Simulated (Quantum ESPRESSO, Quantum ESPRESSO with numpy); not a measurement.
# SiO2: Seebeck coefficient, 900 K against p-type doping, fitted and tested on a withheld row

System: SiO2, 4 Si and 8 O in the cell, space group Pbcn. Cell as run: a = 4.083, b = 5.042, c = 4.497 Å, angles 90.0, 90.0, 90.0°, 12 atoms. From the study “Carriers in SiO2”.

Method: DFT PBEsol, scalar-relativistic, plane waves, GBRV ultrasoft pseudopotentials (Quantum ESPRESSO 7.5). Settings shared by all rows: cutoff 45 Ry. Semilocal functionals usually give gaps that are too small, and light masses that are too light along with them.

Mean of the diagonal.

Results; the value marked ? is withheld:

```tsv
p-type doping (cm⁻³)	Seebeck coefficient, 900 K (μV/K)
1.000e17	1018.9
1.000e18	820.6
3.000e18	725.9
1.000e19	?
3.000e19	528.3
1.000e20	426.4
3.000e20	336.9
1.000e21	247.7
```

Fit the rows given and predict the Seebeck coefficient, 900 K at p-type doping = 1.000e19 cm⁻³.

**Law.** For a non-degenerate semiconductor the Seebeck coefficient moves by (k/e) ln 10 = 198 μV/K for each decade of carriers, a straight line in log10 n. Only rows with |S| over 200 μV/K (a picked bound, near the onset of degeneracy) and past any maximum of |S| are used. In symbols, S = c0 + c1 log10 n, with Seebeck coefficient, 900 K in μV/K.

**Fit.** Least squares on 7 rows: the means are 19.2044 for log10 n and 586.386 for the value; the sums about the means are Sxx = 12.39 and Sxy = -2405.76. So c1 = Sxy/Sxx = -194.169 and c0 = 586.386 − c1 × 19.2044 = 4315.29.

```tsv
p-type doping (cm⁻³)	log10 n	computed	fit	computed − fit
1.000e17	17	1018.9	1014.42	4.48
1.000e18	18	820.6	820.25	0.35
3.000e18	18.477	725.9	727.63	-1.73
3.000e19	19.477	528.3	533.46	-5.16
1.000e20	20	426.4	431.91	-5.51
3.000e20	20.477	336.9	339.29	-2.39
1.000e21	21	247.7	237.74	9.96
```

The slope is -194 μV/K a decade, 98 % of the non-degenerate 198.

**Prediction.** At p-type doping = 1.000e19 cm⁻³, log10 n = 19, so the law predicts 626.08 μV/K. The computed value is 622.4 μV/K, 3.68 below the prediction (0.6 % of it). The row lies between fitted rows, so this is an interpolation. The miss is smaller than the rms residual of the fit, 5.14.

Measured cost of this study's runs, whether or not they are used above (Quantum ESPRESSO's pw.x, PBEsol, SiO2, 12 atoms, cutoff 45 Ry), all on 8 MPI ranks of Arm Neoverse V1, shared host:

| run | k-mesh | dense mesh | runs | wall time |
| --- | --- | --- | --- | --- |
| SCF | 4×4×4 | – | 1 | 15 s |
| cell relaxation | 6×4×4 | – | 1 | 2.4 min |
| SCF | 6×4×4 | – | 1 | 22 s |
| states at fixed density | 10×8×10 | 10×8×10 | 1 | 85 s |
| bands at fixed density | – | – | 4 | 10 to 67 s each |

Each time is that of one step. Some steps read the files of earlier runs, which need not all be listed here.

[Launcher and loader lines and one remark on files are left out of these logs.]

[Logs are printed without paths, hosts, clocks, repeated set-up lines and the standing remarks that a program may print on its own settings, such as how far it seeks lower states.]

[Hosts, paths, dates, database ids (printed as entryN), source tags and the programs' standing remarks are cut or masked in the printed files.]
